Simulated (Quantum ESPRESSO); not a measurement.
# RbVF3: magnetism against uniaxial strain

Aim: follow moments and order energies of RbVF3 with uniaxial strain.

Calculated with Quantum ESPRESSO 7.5; PBE; plane waves with GBRV 1.5 PBE potentials, no spin-orbit coupling.

This is a report of a sequence of runs, with most program output left out.

### Step 1. Starting point

The structure is cubic, space group Pm-3m (No. 221). The conventional cell has a = 4.182 Å, b = 4.182 Å, c = 4.182 Å, α = 90.00°, β = 90.00°, γ = 90.00°. Nearest to Rb lie 12 F at 2.96 Å. Nearest to V lie 6 F at 2.09 Å. F has 2 V at 2.09 Å and 4 Rb at 2.96 Å nearest. Farther neighbours and most contacts between anions are not listed.

The cell comes from the Crystallography Open Database.

### Step 2. Factor along z 0.94, ferro +

Lengths along Cartesian z scale by the factor. Atoms keep their fractional places. Seeded atoms are those given a starting moment.

File pw.in:

```
&CONTROL
  calculation = 'scf'
  prefix = 'pwscf'
  outdir = './tmp'
  pseudo_dir = './pseudo'
  disk_io = 'nowf'
  tprnfor = .true.
  tstress = .true.
/
&SYSTEM
  ibrav = 0
  celldm(1) = 8
  nat = 5
  ntyp = 3
  ecutwfc = 40
  ecutrho = 280
  nbnd = 32
  occupations = 'smearing'
  smearing = 'fd'
  degauss = 0.00734986
  nspin = 2
  starting_magnetization(1) = 0
  starting_magnetization(2) = 0.1538
  starting_magnetization(3) = 0
/
&ELECTRONS
  conv_thr = 1d-08
  electron_maxstep = 150
  mixing_beta = 0.3
/
ATOMIC_SPECIES
Rb     85.4678 rb_pbe_v1.uspp.F.UPF
V      50.9415 v_pbe_v1.4.uspp.F.UPF
F      18.9984 f_pbe_v1.4.uspp.F.UPF
CELL_PARAMETERS alat
   0.9878543316481    0.0000000000000    0.0000000000000
   0.0000000000000    0.9878543316481    0.0000000000000
   0.0000000000000    0.0000000000000    0.9285830717492
ATOMIC_POSITIONS crystal
Rb      0.0000000000    0.0000000000    0.0000000000
V       0.5000000000    0.5000000000    0.5000000000
F       0.5000000000    0.5000000000    0.0000000000
F       0.0000000000    0.5000000000    0.5000000000
F       0.5000000000    0.0000000000    0.5000000000
K_POINTS automatic
6 6 6 0 0 0
```

Run with:

```
> OMP_NUM_THREADS=1 mpirun -n 2 pw.x -nk 2 -in pw.in > pw.out
```

It took 24 s on 2 MPI ranks of Intel Xeon 6975P-C (Granite Rapids), shared host; peak memory 0.37 GiB.

Spin moment in the atom's sphere by atom:

```csv
atom,spin moment in the atom's sphere (μB)
Rb1,0.01
V2,2.11
F3,0.05
F4,0.02
F5,0.02
```

Read from the output:

```yaml
smearing_term_ts: 0.007343 eV
pressure: 8.662 GPa
magnetization: 3 μB
absolute_magnetization: 3.046 μB
final_state: ferromagnetic
```

### Step 3. Factor along z 0.94, no spin polarisation

pw.in, as its differences from that of step 2:

```diff
@@ -16,3 +16,3 @@
   ecutrho = 280
-  nbnd = 32
+  nbnd = 31
   occupations = 'smearing'
@@ -20,6 +20,2 @@
   degauss = 0.00734986
-  nspin = 2
-  starting_magnetization(1) = 0
-  starting_magnetization(2) = 0.1538
-  starting_magnetization(3) = 0
 /
```

Wall time 14 s (2 MPI ranks); peak memory 0.29 GiB.

Read from the output:

```
smearing term TS : 0.2052 eV
pressure         : 4.579 GPa
final state      : non-magnetic (no spin polarisation)
```

### Step 4. Factor along z 1.06, ferro +

pw.in, as its differences from that of step 3:

```diff
@@ -16,3 +16,3 @@
   ecutrho = 280
-  nbnd = 31
+  nbnd = 32
   occupations = 'smearing'
@@ -20,2 +20,6 @@
   degauss = 0.00734986
+  nspin = 2
+  starting_magnetization(1) = 0
+  starting_magnetization(2) = 0.1538
+  starting_magnetization(3) = 0
 /
@@ -33,3 +37,3 @@
    0.0000000000000    0.9878543316481    0.0000000000000
-   0.0000000000000    0.0000000000000    0.9285830717492
+   0.0000000000000    0.0000000000000    1.0471255915470
 ATOMIC_POSITIONS crystal
```

Elapsed: 27 s, on 2 MPI ranks; peak memory 0.39 GiB.

This step gave:

```
smearing term TS       : 0.009556 eV
pressure               : -1.300 GPa
magnetization          : 3 μB
absolute magnetization : 3.054 μB
final state            : ferromagnetic
largest moment         : 2.242 μB
```

### Step 5. What a mistake does

One input was spoiled on purpose, to see how the program answers.

pw.in, as its differences from that of step 4:

```diff
@@ -11,3 +11,2 @@
   ibrav = 0
-  celldm(1) = 8
   nat = 5
@@ -27,3 +26,3 @@
   conv_thr = 1d-08
-  electron_maxstep = 150
+  electron_maxstep = 75
   mixing_beta = 0.3
@@ -34,6 +33,6 @@
 F      18.9984 f_pbe_v1.4.uspp.F.UPF
-CELL_PARAMETERS alat
-   0.9878543316481    0.0000000000000    0.0000000000000
-   0.0000000000000    0.9878543316481    0.0000000000000
-   0.0000000000000    0.0000000000000    1.0471255915470
+CELL_PARAMETERS angstrom
+   4.1820000000    0.0000000000    0.0000000000
+   0.0000000000    4.1820000000    0.0000000000
+   0.0000000000    0.0000000000    4.1820000000
 ATOMIC_POSITIONS crystal
@@ -46 +45,3 @@
 6 6 6 0 0 0
+HUBBARD {ortho-atomic}
+U Rb-6f 5.0
```

It took 0.72 s on 2 MPI ranks; peak memory 0.04 GiB.

The input was rejected at the start.

The program's message: “determine_hubbard_occ (1): Mismatch between the requested and available manifolds”

The fault put into the input: a U on a shell that the file lacks.

### Step 6. All points

The runs not shown differ from these in the moved quantity alone.

States, by row:

```csv
c axis,ferro +,no spin polarisation
0.94,ferromagnetic,non-magnetic
0.97,ferromagnetic,non-magnetic
1,ferromagnetic,non-magnetic
1.03,ferromagnetic,non-magnetic
1.06,ferromagnetic,non-magnetic
```

Table of largest site moment, ferro + by c axis:

```csv
c axis (factor),"largest site moment, ferro + (μB)"
0.9400,2.11
0.9700,2.18
1.0000,2.23
1.0300,2.24
1.0600,2.24
```

Energy less that of the parallel start, no spin polarisation against c axis:

```csv
c axis (factor),"energy less that of the parallel start, no spin polarisation (meV a seeded atom)"
0.9400,1266
0.9700,1346
1.0000,1401
1.0300,1436
1.0600,1459
```

Table of energy over the lowest by c axis; values in meV an atom:

```csv
c axis (factor),ferro +,no spin polarisation
0.9400,49.2,302
0.9700,16.0,285
1.0000,1.31,281
1.0300,0,287
1.0600,8.13,300
```

### Step 7. Summary of results

```json
{"moment, parallel start": "2.11 to 2.24 μB", "states met from these starts": "ferromagnetic"}
```

What this shows: The moment of the parallel start goes from 2.11 μB at 0.94 to 2.24 μB at 1.06. The net moment of the cell goes from 3 to 3 μB. The radius of the spheres follows the nearest distance, so part of the change of the site moments is the spheres'. Only a parallel start was run beside the spinless one, so opposed or spiral orders, which may lie lower, are not probed. Energies are free energies at an electronic temperature of 1160 K, which lowers moments and differences where the moments are itinerant. No Hubbard term acts here. In such compounds local and semilocal functionals without one often delocalise the d electrons, and can shrink or lose moments and miss the size, sign and order of the couplings.

[Logs and program files are shortened in this print: banners, set-up blocks, solver, clock and traceback lines can be left out without a mark of their own.]

[Logs are printed without paths, hosts, clocks, repeated set-up lines and the standing remarks that a program may print on its own settings, such as how far it seeks lower states.]

[Hosts, paths, dates, database ids (printed as entryN), source tags and the programs' standing remarks are cut or masked in the printed files.]

[Where a cell is said to come from a database of computed structures, the database is the Materials Project.]
